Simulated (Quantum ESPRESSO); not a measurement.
# Tuning a hybrid functional on BeS

Aim: the gap of BeS for a series of mixing parameters, and the slope.

Program: Quantum ESPRESSO 7.5. Level of theory: DFT PBE, scalar-relativistic, plane waves, PseudoDojo norm-conserving pseudopotentials, table sr-pbe-0.4.1-standard, in the first sound run; inputs show where later runs differ. Results are calculated unless marked as measured.

This is a report of a sequence of runs, with most program output left out.

The database entry behind the starting cell differs from later determinations by our own check (0.1 to 0.3 % short, probably kX units), so it need not match the best structure at ambient conditions.

## 1. Starting point

Symmetry: F-43m, No. 216, cubic system. The conventional cell has a = 4.850 Å, b = 4.850 Å, c = 4.850 Å, α = 90.00°, β = 90.00°, γ = 90.00°. Nearest to Be lie 4 S at 2.10 Å. S has 4 Be at 2.10 Å nearest. Farther neighbours and most contacts between anions are not listed.

## 2. Ground state

The semilocal ground state, on a finer mesh, as the point of departure.

Contents of scf.in:

```
 &control
    calculation='scf',
    prefix='x',
    outdir='./tmp',
    pseudo_dir='./pseudo',
    tprnfor=.true.,
    tstress=.true.,
 /
 &system
    ibrav=0,
    nat=2,
    ntyp=2,
    ecutwfc=88.0,
    occupations='fixed',
    nbnd=7,
 /
 &electrons
    conv_thr=1.0d-12,
    mixing_beta=0.7,
    electron_maxstep=100,
 /
ATOMIC_SPECIES
 Be      9.0122  Be.upf
 S      32.0600  S.upf
CELL_PARAMETERS angstrom
     0.000000000    2.425000000    2.425000000
     2.425000000    0.000000000    2.425000000
     2.425000000    2.425000000    0.000000000
ATOMIC_POSITIONS crystal
 Be     0.000000000   0.000000000   0.000000000
 S      0.750000000   0.750000000   0.750000000
K_POINTS automatic
 8 8 8 0 0 0
```

Launch:

```console
$ OMP_NUM_THREADS=1 mpirun -n 4 pw.x -nk 4 -in scf.in > scf.out
```

Run time: 4 s. Hardware: 4 MPI ranks of Intel Xeon Platinum 8488C (Sapphire Rapids), shared host; peak memory 0.08 GiB.

Numbers from this step:

* free energy: -682.1947 eV
* energy per atom: -341.0973 eV
* volume per atom: 14.26 Å³
* pressure: 1.690 GPa
* gap on the ground-state mesh: 3.114 eV

At this level the gap is 3.11 eV on the k-mesh of the self-consistent run, which can miss the band edges.

## 3. Hybrid run, α = 0.01

A share α of the semilocal exchange (in the screened form, of its short-range part) is replaced by exact exchange; cell, mesh and files are the same in all hybrid runs, which are listed by α.

This step: DFT PBE0-type hybrid, scalar-relativistic, plane waves, PseudoDojo norm-conserving pseudopotentials, table sr-pbe-0.4.1-standard (Quantum ESPRESSO 7.5).

Changes to scf.in since step 2:

```diff
@@ -5,4 +5,4 @@
     pseudo_dir='./pseudo',
-    tprnfor=.true.,
-    tstress=.true.,
+    tprnfor=.false.,
+    tstress=.false.,
  /
@@ -13,7 +13,13 @@
     ecutwfc=88.0,
+    input_dft='pbe0',
     occupations='fixed',
     nbnd=7,
+    nqx1=4,
+    nqx2=4,
+    nqx3=4,
+    ecutfock=132,
+    exx_fraction=0.01,
  /
  &electrons
-    conv_thr=1.0d-12,
+    conv_thr=1.0d-08,
     mixing_beta=0.7,
@@ -32,2 +38,2 @@
 K_POINTS automatic
- 8 8 8 0 0 0
+ 4 4 4 0 0 0
```

The job ended after 7.6 s (4 MPI ranks; peak memory 0.16 GiB).

Numbers from this step:

```
free energy                 : -681.9344 eV
energy per atom             : -340.9672 eV
gap on the mesh of this run : 3.167 eV
```

At α = 0.01 the gap is 3.167 eV.

## 4. Hybrid run, α = 0.05

The geometry of step 3 again, with the exact exchange changed.

Changes to scf.in since step 3:

```diff
@@ -20,3 +20,3 @@
     ecutfock=132,
-    exx_fraction=0.01,
+    exx_fraction=0.05,
  /
```

The job ended after 9.3 s (4 MPI ranks; peak memory 0.16 GiB).

At α = 0.05 the gap is 3.432 eV, +265 meV from α = 0.01.

## 5. Hybrid run, α = 0.1

The geometry of step 4 again, with the exact exchange changed.

Changes to scf.in since step 4:

```diff
@@ -20,3 +20,3 @@
     ecutfock=132,
-    exx_fraction=0.05,
+    exx_fraction=0.1,
  /
```

The job ended after 9.5 s (4 MPI ranks; peak memory 0.16 GiB).

At α = 0.1 the gap is 3.765 eV, +334 meV from α = 0.05.

## 6. Hybrid run, α = 0.15

The geometry of step 5 again, with the exact exchange changed.

Changes to scf.in since step 5:

```diff
@@ -20,3 +20,3 @@
     ecutfock=132,
-    exx_fraction=0.1,
+    exx_fraction=0.15,
  /
```

The job ended after 11 s (4 MPI ranks; peak memory 0.16 GiB; 43 s of CPU time).

At α = 0.15 the gap is 4.101 eV, +335 meV from α = 0.1.

## 7. Hybrid run, α = 0.2

Against step 6, at the same geometry, the exact exchange changes.

Changes to scf.in since step 6:

```diff
@@ -20,3 +20,3 @@
     ecutfock=132,
-    exx_fraction=0.15,
+    exx_fraction=0.2,
  /
```

It took 13 s on 4 MPI ranks; peak memory 0.16 GiB.

At α = 0.2 the gap is 4.438 eV, +338 meV from α = 0.15.

## 8. Hybrid run, α = 0.25

Against step 7, at the same geometry, the exact exchange changes.

Changes to scf.in since step 7:

```diff
@@ -20,3 +20,3 @@
     ecutfock=132,
-    exx_fraction=0.2,
+    exx_fraction=0.25,
  /
```

It took 15 s on 4 MPI ranks; peak memory 0.16 GiB.

At α = 0.25 the gap is 4.778 eV, +340 meV from α = 0.2.

## 9. Hybrid run, α = 0.3

Against step 8, at the same geometry, the exact exchange changes.

Changes to scf.in since step 8:

```diff
@@ -20,3 +20,3 @@
     ecutfock=132,
-    exx_fraction=0.25,
+    exx_fraction=0.3,
  /
```

Elapsed: 15 s, on 4 MPI ranks; peak memory 0.16 GiB; 58 s of CPU time.

At α = 0.3 the gap is 5.119 eV, +341 meV from α = 0.25.

## 10. Hybrid run, α = 0.35

The geometry of step 9 again, with the exact exchange changed.

Changes to scf.in since step 9:

```diff
@@ -20,3 +20,3 @@
     ecutfock=132,
-    exx_fraction=0.3,
+    exx_fraction=0.35,
  /
```

It took 17 s on 4 MPI ranks; peak memory 0.16 GiB; 65 s of CPU time.

At α = 0.35 the gap is 5.463 eV, +343 meV from α = 0.3.

## 11. Hybrid run, α = 0.4

The geometry of step 10 again, with the exact exchange changed.

Changes to scf.in since step 10:

```diff
@@ -20,3 +20,3 @@
     ecutfock=132,
-    exx_fraction=0.35,
+    exx_fraction=0.4,
  /
```

Run time: 16 s. Hardware: 4 MPI ranks; peak memory 0.16 GiB; 65 s of CPU time.

At α = 0.4 the gap is 5.808 eV, +345 meV from α = 0.35.

## 12. Hybrid run, α = 0.45

Against step 11, at the same geometry, the exact exchange changes.

Changes to scf.in since step 11:

```diff
@@ -20,3 +20,3 @@
     ecutfock=132,
-    exx_fraction=0.4,
+    exx_fraction=0.45,
  /
```

The job ended after 17 s (4 MPI ranks; peak memory 0.16 GiB).

At α = 0.45 the gap is 6.154 eV, +346 meV from α = 0.4.

## 13. Summary of results

| Item | Value |
| --- | --- |
| α = 0.01 | gap 3.167 eV |
| α = 0.05 | gap 3.432 eV |
| α = 0.1 | gap 3.765 eV |
| α = 0.15 | gap 4.101 eV |
| α = 0.2 | gap 4.438 eV |
| α = 0.25 | gap 4.778 eV |
| α = 0.3 | gap 5.119 eV |
| α = 0.35 | gap 5.463 eV |
| α = 0.4 | gap 5.808 eV |
| α = 0.45 | gap 6.154 eV |

**Reading.** The gap grows almost linearly with the share α of exact exchange: E_g = 3.09 eV + 6.79 eV · α, with a largest miss of 11 meV. The exchange is unscreened, so its long-range part is mixed in too and converges slowly with the mesh. The gap is read on the 4×4×4 mesh, with exchange summed on 4×4×4 points; an extremum off the mesh would lower it, and a coarse exchange sum shifts gap and slope. Total energies of these runs are not comparable with the semilocal one. The pseudopotentials and their core corrections were made with PBE.

[Launcher and loader lines and one remark on files are left out of these logs.]

[Logs are printed without paths, hosts, clocks, repeated set-up lines and the standing remarks that a program may print on its own settings, such as how far it seeks lower states.]

[Hosts, paths, dates, database ids (printed as entryN), source tags and the programs' standing remarks are cut or masked in the printed files.]
